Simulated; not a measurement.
# The hydrogen interstitial H_i (bond centre, by P) in BP (F-43m) at charge 0

One charge state (0) of a hydrogen interstitial in BP (F-43m), run in a cell of 54 host atoms with 1 H put in.

Main program and level: unnamed code; plane-wave PAW DFT, r2SCAN and HSE06; relaxation and single points of a defect supercell.

Report form: the programs' logs are mostly left out.

In doubt: a hybrid run on one k-point (step 3), which bears on gaps, levels and energies.

**1. The starting structure**

The cell holds 55 atoms: 27 B, 27 P and 1 H. Its edges and angles: a = 9.623 Å, b = 9.623 Å, c = 9.623 Å, α = 60.0°, β = 60.0°, γ = 60.0°. It derives from BP (space group F-43m). Nearest the centre at fractional (0.292, 0.625, 0.625): H55 at 0.00 Å, B35 at 0.98 Å, P10 at 0.98 Å, P28 at 2.47 Å, P16 at 2.47 Å, P12 at 2.47 Å, B29 at 2.47 Å, B33 at 2.47 Å.

Structure file:

```xyz
55
Lattice="0.0000 6.8046 6.8046 6.8046 0.0000 6.8046 6.8046 6.8046 0.0000" Properties=species:S:1:pos:R:3 pbc="T T T"
B     0.0000    0.0000    0.0000
P     3.4023    3.4023    3.4023
B     2.2682    2.2682    0.0000
P     5.6705    5.6705    3.4023
B     4.5364    4.5364    0.0000
P     7.9386    7.9386    3.4023
B     2.2682    0.0000    2.2682
P     5.6705    3.4023    5.6705
B     4.5364    2.2682    2.2682
P     7.9386    5.6705    5.6705
B     6.8046    4.5364    2.2682
P    10.2068    7.9386    5.6705
B     4.5364    0.0000    4.5364
P     7.9386    3.4023    7.9386
B     6.8046    2.2682    4.5364
P    10.2068    5.6705    7.9386
B     9.0727    4.5364    4.5364
P    12.4750    7.9386    7.9386
B     0.0000    2.2682    2.2682
P     3.4023    5.6705    5.6705
B     2.2682    4.5364    2.2682
P     5.6705    7.9386    5.6705
B     4.5364    6.8046    2.2682
P     7.9386   10.2068    5.6705
B     2.2682    2.2682    4.5364
P     5.6705    5.6705    7.9386
B     4.5364    4.5364    4.5364
P     7.9386    7.9386    7.9386
B     6.8046    6.8046    4.5364
P    10.2068   10.2068    7.9386
B     4.5364    2.2682    6.8046
P     7.9386    5.6705   10.2068
B     6.8046    4.5364    6.8046
P    10.2068    7.9386   10.2068
B     9.0727    6.8046    6.8046
P    12.4750   10.2068   10.2068
B     0.0000    4.5364    4.5364
P     3.4023    7.9386    7.9386
B     2.2682    6.8046    4.5364
P     5.6705   10.2068    7.9386
B     4.5364    9.0727    4.5364
P     7.9386   12.4750    7.9386
B     2.2682    4.5364    6.8046
P     5.6705    7.9386   10.2068
B     4.5364    6.8046    6.8046
P     7.9386   10.2068   10.2068
B     6.8046    9.0727    6.8046
P    10.2068   12.4750   10.2068
B     4.5364    4.5364    9.0727
P     7.9386    7.9386   12.4750
B     6.8046    6.8046    9.0727
P    10.2068   10.2068   12.4750
B     9.0727    9.0727    9.0727
P    12.4750   12.4750   12.4750
H     8.5057    6.2375    6.2375
```

The host's dielectric constants go in as inputs: 9.31 for the electrons alone, 9.42 with the ions, computed on the host (DFPT, PBEsol, on the r2SCAN cell), and a cell off the functional's own equilibrium shifts the ionic part.

The cell's shortest repeat is 9.6 Å.

The run is spin-polarised, with the moment locked to 1 μB.

**2. Relaxing the atoms, r2SCAN**

Each atom starts 0.05 Å or so off its site in a random direction: a symmetric start keeps its symmetry, and would miss off-centre moves and Jahn–Teller distortions. Forces are taken on a 2×2×2 shifted mesh. The electron count is odd, so at least one spin is unpaired; this run locks the moment at 1 μB.

Input file q0_M1.relax/input.yaml:

```yaml
crystal:
  lattice:
    - [0.0, 2.26818541, 2.26818541]
    - [2.26818541, 0.0, 2.26818541]
    - [2.26818541, 2.26818541, 0.0]
  atoms:
    - { symbol: B, position: [0.0, 0.0, 0.0] }
    - { symbol: P, position: [0.75, 0.75, 0.75] }
  supercell: [3, 3, 3]
  defects: [{ interstitial: { symbol: H, position: [0.291667, 0.625, 0.625] } }]
basis:
  ecutwfc: 500
  xc_grid: 2
hamiltonian:
  xc: r2scan
  pseudopotentials: { kind: paw, paw: { folder: soft_1 } }
kpoints:
  mp_grid: { grid: [2, 2, 2], shift: [0.5, 0.5, 0.5] }
magnetization:
  spin_polarized: true
  initial_magnetization: 1
  spin_locking: { lock_magnetization: hard }
scf:
  occupations: { method: fixed }
  max_iter: 80
output:
  forces: true
  charged_corrections:
    epsilon: 9.31
    static_epsilon: 9.42
    defect_position: [0.291667, 0.625, 0.625]
relax:
  f_tol: 0.02
  max_steps: 60
  random_displacement: { amplitude: 0.05, seed: 5828 }
checkpoint:
  write: "../q0_M1.relax.run"
  compress: false
  write_wavefunctions: true
  write_every: 100000
```

On the command line:

```
> dft run input.yaml --threads 4 --pin off --max-ram 14131MiB --backend cpu --events-out ev --progress --plain --runs-dir out
```

Wall time 9.1 min (4 threads of Arm Neoverse V1, shared host); peak memory 3.6 GiB.

Relaxation path:

| step | energy less that of the first step (eV) | largest force component (eV/Å) |
| --- | --- | --- |
| 1 | 0.0000 | 22.1512 |
| 2 | -6.2196 | 8.9513 |
| 3 | -8.8013 | 3.9332 |
| 4 | -9.4687 | 1.1266 |
| 5 | -9.5827 | 0.5342 |
| 6 | -9.6239 | 0.2448 |
| 7 | -9.6280 | 0.2027 |
| 8 | -9.6361 | 0.0187 |
| 9 | -9.6361 | 0.0187 |

The atoms that moved most (Å, from the sites as typed, ahead of the random displacement, the mean shift of all atoms taken out):

| atom | dx | dy | dz | length |
| --- | --- | --- | --- | --- |
| P10 | -0.282 | -0.282 | -0.282 | 0.488 |
| B35 | 0.188 | 0.188 | 0.188 | 0.325 |
| H55 | 0.045 | 0.052 | 0.048 | 0.084 |
| B29 | -0.047 | 0.005 | -0.047 | 0.066 |
| B33 | -0.046 | -0.046 | 0.006 | 0.065 |
| B17 | 0.006 | -0.046 | -0.046 | 0.065 |
| P28 | 0.013 | 0.036 | 0.037 | 0.053 |
| P12 | 0.036 | 0.036 | 0.013 | 0.053 |

The largest force component ends at 0.0187 eV/Å, within the tolerance of 0.02 eV/Å. The energy fell by 9.64 eV, counted from the randomly displaced start.

Neighbours of H55 at the end:

| atom | distance (Å) |
| --- | --- |
| B35 | 1.223 |
| P10 | 1.554 |
| P28 | 2.460 |
| P12 | 2.463 |
| P16 | 2.467 |
| B29 | 2.590 |
| B33 | 2.593 |
| B17 | 2.596 |

Among the bonds that opened: P10–B35 1.96 to 2.78 Å.

**3. Relaxing the atoms, HSE06**

A change of functional changes the forces, most of all where a carrier localises, so the structure is relaxed again under HSE06.

The sampling is now one point at (¼, ¼, ¼).

Input file q0_M1.hrelax/input.yaml:

```yaml
crystal:
  checkpoint: "../q0_M1.relax.run"
  host: checkpoint
basis:
  ecutwfc: 420
  xc_grid: 2
hamiltonian:
  xc: hse06
  pseudopotentials: { kind: paw, paw: { folder: soft_1 } }
kpoints:
  mp_grid: { grid: [1, 1, 1], shift: [0.25, 0.25, 0.25] }
magnetization:
  spin_polarized: true
  initial_magnetization: 1
  spin_locking: { lock_magnetization: hard }
scf:
  occupations: { method: fixed }
  max_iter: 80
output:
  forces: true
  charged_corrections:
    epsilon: 9.31
    static_epsilon: 9.42
    defect_position: [0.291667, 0.625, 0.625]
relax:
  f_tol: 0.03
  max_steps: 40
  escape_saddle: false
checkpoint:
  write: "../q0_M1.hrelax.run"
  compress: false
  write_wavefunctions: true
  write_every: 100000
```

Elapsed: 11 min, on 4 threads; peak memory 2.2 GiB.

Relaxation path:

| step | energy less that of the first step (eV) | largest force component (eV/Å) |
| --- | --- | --- |
| 1 | 0.0000 | 0.2932 |
| 2 | -0.0199 | 0.1244 |
| 3 | -0.0256 | 0.0687 |
| 4 | -0.0261 | 0.0369 |
| 5 | -0.0262 | 0.0065 |

The atoms that moved most (Å):

| atom | dx | dy | dz | length |
| --- | --- | --- | --- | --- |
| P10 | -0.026 | -0.026 | -0.026 | 0.046 |
| B35 | -0.008 | -0.008 | -0.008 | 0.014 |
| H55 | 0.000 | -0.012 | -0.005 | 0.013 |
| B23 | 0.001 | 0.009 | 0.002 | 0.009 |
| B31 | 0.001 | 0.001 | 0.008 | 0.008 |
| B19 | 0.004 | 0.005 | 0.004 | 0.008 |
| B41 | 0.004 | 0.005 | 0.004 | 0.008 |
| B53 | 0.007 | 0.001 | 0.001 | 0.008 |

The largest force component ends at 0.0065 eV/Å, within the tolerance of 0.03 eV/Å. The energy fell by 0.03 eV.

Neighbours of H55 at the end:

| atom | distance (Å) |
| --- | --- |
| B35 | 1.220 |
| P10 | 1.590 |
| P16 | 2.466 |
| P12 | 2.468 |
| P28 | 2.469 |
| B17 | 2.584 |
| B33 | 2.585 |
| B29 | 2.588 |

**4. Single point on the relaxed structure**

Defect states can disperse in a cell of this size, so the energy is taken again at a 2×2×2 shifted mesh, on the relaxed structure. This run also reports how far each state near the gap is spread, and the spin density at the nuclei.

The sampling is now a 2×2×2 shifted mesh.

Input file q0_M1.hyb/input.yaml:

```yaml
crystal:
  checkpoint: "../q0_M1.hrelax.run"
  host: checkpoint
basis:
  ecutwfc: 420
  xc_grid: 2
hamiltonian:
  xc: hse06
  pseudopotentials: { kind: paw, paw: { folder: soft_1 } }
kpoints:
  mp_grid: { grid: [2, 2, 2], shift: [0.5, 0.5, 0.5] }
magnetization:
  spin_polarized: true
  initial_magnetization: 1
  spin_locking: { lock_magnetization: hard }
scf:
  occupations: { method: fixed }
  max_iter: 80
output:
  forces: true
  charged_corrections:
    epsilon: 9.31
    static_epsilon: 9.42
    defect_position: [0.291667, 0.625, 0.625]
  eigenvalues: true
  eigenstates: { localisation: true }
  populations: true
  efg: {}
  write_density: true
  write_potential: true
  volumetric_format: npy
checkpoint:
  read: "../q0_M1.hrelax.run"
  write: "../q0_M1.hyb.run"
  compress: false
  write_wavefunctions: false
  write_every: 100000
```

It took 14 min on 4 threads; peak memory 7.9 GiB; 55 min of CPU time.

Under HSE06 at a 2×2×2 shifted mesh the largest force component on this structure is 0.21 eV/Å, so it isn't at rest in these settings.

States next to the filling edge at the first k-point, on the run's own zero (eigenstates.tsv). The participation number counts the atoms that a state is spread over, of 55; bands count from 0.

| spin | band | energy (eV) | occupation | participation | largest share on | share |
| --- | --- | --- | --- | --- | --- | --- |
| down | 102 | 7.228 | 1.00 | 44.9 | P50 | 0.04 |
| down | 103 | 7.594 | 1.00 | 52.0 | B53 | 0.03 |
| down | 104 | 7.594 | 1.00 | 52.0 | B23 | 0.03 |
| down | 105 | 7.863 | 1.00 | 54.3 | B37 | 0.02 |
| down | 106 | 8.552 | 1.00 | 53.4 | B53 | 0.02 |
| down | 107 | 8.552 | 1.00 | 53.4 | B23 | 0.02 |
| down | 108 | 10.679 | 0.00 | 17.8 | P10 | 0.19 |
| down | 109 | 11.239 | 0.00 | 54.2 | P38 | 0.02 |
| down | 110 | 11.239 | 0.00 | 54.2 | P38 | 0.02 |
| down | 111 | 11.362 | 0.00 | 47.4 | B35 | 0.05 |
| down | 112 | 11.605 | 0.00 | 51.2 | P30 | 0.03 |
| up | 103 | 7.574 | 1.00 | 52.4 | B45 | 0.03 |
| up | 104 | 7.574 | 1.00 | 52.4 | B3 | 0.03 |
| up | 105 | 7.815 | 1.00 | 53.7 | B37 | 0.02 |
| up | 106 | 8.535 | 1.00 | 53.3 | B53 | 0.02 |
| up | 107 | 8.535 | 1.00 | 53.3 | B23 | 0.02 |
| up | 108 | 9.536 | 1.00 | 9.7 | P10 | 0.28 |
| up | 109 | 11.221 | 0.00 | 54.2 | P38 | 0.02 |
| up | 110 | 11.221 | 0.00 | 54.2 | P38 | 0.02 |
| up | 111 | 11.245 | 0.00 | 49.9 | B35 | 0.05 |
| up | 112 | 11.588 | 0.00 | 51.1 | P30 | 0.03 |
| up | 113 | 11.588 | 0.00 | 51.1 | P18 | 0.03 |

Under HSE06 at the first k-point of a 2×2×2 shifted mesh, the highest filled state is spin up, spread over 10 of 55 atoms, and the lowest empty one, 1.14 eV above it, is spin down, spread over 18 of 55 atoms.

Valence electrons by atom (Löwdin), nearest atoms first, with the excess over far atoms of the same element, which can also hold differences between inequivalent host sites (the log counts sites from 0):

| atom | distance from the centre (Å) | electrons | excess |
| --- | --- | --- | --- |
| H55 | 0.08 | 0.964 | - |
| B35 | 1.29 | 3.604 | -0.035 |
| P10 | 1.52 | 4.329 | 0.033 |
| P28 | 2.52 | 4.278 | -0.018 |
| P12 | 2.52 | 4.278 | -0.018 |
| P16 | 2.52 | 4.278 | -0.018 |
| B29 | 2.53 | 3.657 | 0.019 |
| B17 | 2.54 | 3.657 | 0.019 |

The largest moments in the atoms' spheres: P10 0.09, B35 0.04, B23 0.02, B31 0.02, B53 0.02, H55 0.01 μB.

Isotropic hyperfine couplings from the contact spin densities (Fermi contact term with core polarisation, no dipolar part), the largest:

| atom | isotope | distance from the centre (Å) | contact spin density (e/Å³) | A (MHz) |
| --- | --- | --- | --- | --- |
| P10 | 31P | 1.52 | 0.941 | 252.4 |
| P4 | 31P | 4.08 | 0.367 | 98.5 |
| P8 | 31P | 4.08 | 0.366 | 98.3 |
| P46 | 31P | 4.08 | 0.366 | 98.1 |
| B35 | 11B | 1.29 | 0.370 | 78.6 |
| B23 | 11B | 4.07 | 0.118 | 25.0 |
| B31 | 11B | 4.07 | 0.118 | 25.0 |
| B53 | 11B | 4.07 | 0.118 | 25.0 |
| P6 | 31P | 3.35 | 0.0784 | 21.0 |
| P22 | 31P | 3.35 | 0.0783 | 21.0 |

Spin density in the ac plane at fractional y = 0.625, through the centre, with atoms of P and B and H within 0.45 Å of it.

Ten even steps from '0' (-0.01 e/Å³) to '9' (0.12 e/Å³), each cell a mean:
```
110000111110000000000000000
000000000000000000000000000
000000001110000000000001110
000000000111100000000000111
000001110111110000000000001
000001122111111000110000000
001110146411111000111001110
001221038941111011122101121
000144104862100001122111221
000026620232100001111111121
011213762011100001111110111
012342254200000000111000010
011343112210000000000000011
001122100110000000000000001
100111000000000001000000001
110000000000000001100000000
011110111110011000000000000
000011122210011100000000000
000000112110001100000000000
000000111110000000000000000
000000111100000000000000000
000001112110000000000000000
000001112211000000000000000
100001111111000000000000000
```
Columns run along a (9.6 Å), rows up along c (9.6 Å). Atoms in or near the plane, at fractional coordinates: P at (0.25, 0.25), P at (0.25, 0.92), B at (0.00, 0.00), B at (0.00, 0.33), B at (0.99, 0.67), P at (0.58, 0.25), P at (0.59, 0.58), P at (0.58, 0.92), B at (0.33, 0.00), B at (0.33, 0.33), B at (0.35, 0.68), P at (0.92, 0.25), P at (0.91, 0.58), P at (0.92, 0.92) and more.

Electrostatic potential energy in the ac plane at fractional y = 0.625, through the centre, with atoms of P and B and H within 0.45 Å of it. With pseudopotentials it is smooth inside the atoms' cores, unlike the true potential.

Ten even steps from '0' (-39 eV) to '9' (12 eV), each cell a mean:
```
436752257436752367436752367
888850015888840016888840016
899972002799972003799972003
799997323799997313799996313
899999877899999877899999877
899999987679999987799999987
379999986347999974368999963
137999976435877774126887873
446777843667752357446752366
877643565799850015888840026
898730158999972002799961003
799852147999997323799996324
899986557999999877899999867
799999877899999987799999987
368999974469999973368999974
127887873137887874127887874
436753466336752367446752367
878840026778840016888840016
899971003799972003799962003
799996213799996313799996313
899999867899999877899999877
799999987799999987799999987
368999974368999973368999974
126877874127887884126887884
```
Columns run along a (9.6 Å; values clipped at the 3rd and 97th percentile), rows up along c (9.6 Å). Atoms in or near the plane, at fractional coordinates: P at (0.25, 0.25), P at (0.25, 0.92), B at (0.00, 0.00), B at (0.00, 0.33), B at (0.99, 0.67), P at (0.58, 0.25), P at (0.59, 0.58), P at (0.58, 0.92), B at (0.33, 0.00), B at (0.33, 0.33), B at (0.35, 0.68), P at (0.92, 0.25), P at (0.91, 0.58), P at (0.92, 0.92) and more.

Valence density in the ac plane at fractional y = 0.625, through the centre, with atoms of P and B and H within 0.45 Å of it. It is the smooth field of the valence electrons, not physical close to the nuclei.

Ten even steps from '_' (0.1 e/Å³) to '@' (1.6 e/Å³), each cell a mean:
```
======++++--==++++======++++====++++======++======++++
--::::==++--::==++--::--==++--::====--::--==++--::==++
::......----::::----......----::::--::......----::::==
::..____..::==++==--..____..::======::..____..::======
--..________::==++==..______..--++++--..______..--++++
--..________..::====--..______..--==--::________::--==
==--..______..::--==----........--====--::......::--==
--==--::....::==++========--::----==--====--::::--====
====++==--::--##@@++--==++++====++++======++==--==++++
----==++++----==**==::::--++==::==++==----==++--::====
::..::--==------::....__..::--::::==--....::----::--==
::......----====::..______..::======::..____..::======
--..____..--==++==..________..::==++--..______..--++++
--..______..--++++--..________..--==--::________..--==
==--::......::--====--....__....--====--::..__....--==
--==----::::----==--==----::::----==--==----::::----==
======++==--==++++==========--==++========++==--==++++
--::--==++--::==++==----==++--::====--::--==++--::==++
::....::----::::==--....::----::::--::......----::::==
::..____..::======::..____..::======::..____..::======
--..______..--++++--..______..--++++--..______..--++++
--::________::--++==::________..--==--::________..--==
==--::......::--====--::..__....--====--::..__....--==
--====--::::--====--====--::::----==--====--::::::--==
```
Columns run along a (9.6 Å), rows up along c (9.6 Å). Atoms in or near the plane, at fractional coordinates: P at (0.25, 0.25), P at (0.25, 0.92), B at (0.00, 0.00), B at (0.00, 0.33), B at (0.99, 0.67), P at (0.58, 0.25), P at (0.59, 0.58), P at (0.58, 0.92), B at (0.33, 0.00), B at (0.33, 0.33), B at (0.35, 0.68), P at (0.92, 0.25), P at (0.91, 0.58), P at (0.92, 0.92) and more.

From the caveats of place-levels on the HSE06 run of this state at a 2×2×2 shifted mesh, each cut to its opening words:

- charge 0 (1 μB): flagged: stability check not made

**5. Summary of results**

```json
{
 "charge": "0",
 "total moment": "1.00 μB, locked in the input",
 "energy gained in the first finished relaxation of this state as set up": "9.64 eV, from the start as set up",
 "largest displacement from the places given at the start (HSE06)": "0.53 Å, counted against the far atoms",
 "neighbours of H55 (HSE06)": "B 1.22, P 1.59, P 2.47, P 2.47, P 2.47, B 2.58, B 2.59, B 2.59 Å",
 "highest filled state at the first k-point": "spin up, spread over 10 of 55 atoms",
 "lowest empty state at the first k-point": "1.14 eV above it, spin down, spread over 18 of 55 atoms",
 "largest moment in an atom's sphere": "0.09 μB on P10, 1.5 Å from the centre"
}
```

In words: At charge 0 the cell relaxes by 9.64 eV from its start (a figure that depends in part on that start) in its first finished relaxation; after the last one (HSE06) atoms stand up to 0.53 Å from the places given at the start; at the first k-point the highest filled state is spread over 10 of 55 atoms and the lowest empty one lies 1.14 eV above it. place-levels (HSE06) holds charge 0 at 1 μB, and puts (+1/0) at 1.03 eV and (0/−1) at 1.82 eV above the valence top, with a gap of 1.87 eV. The energy fell by 9.636 eV from the randomly displaced start; against the sites as typed, P10 ends farthest off, by 0.49 Å, once the mean shift is taken out. Under HSE06, from the first step to the last the energy fell by 0.026 eV, and the largest move was 0.046 Å (P10). Keep in mind: force components of up to 0.21 eV/Å remain in a run at the final settings.

[Logs are printed without paths, hosts, clocks, repeated set-up lines and the standing remarks that a program may print on its own settings, such as how far it seeks lower states.]

[Hosts, paths, dates, database ids (printed as entryN), source tags and the programs' standing remarks are cut or masked in the printed files.]

[A defect's name tells the site on which it was built; relaxed atoms can leave that site.]

[For some hosts the program warned that the k-mesh of the response run may be too coarse for force constants and the static dielectric constant; such warnings are not shown here.]
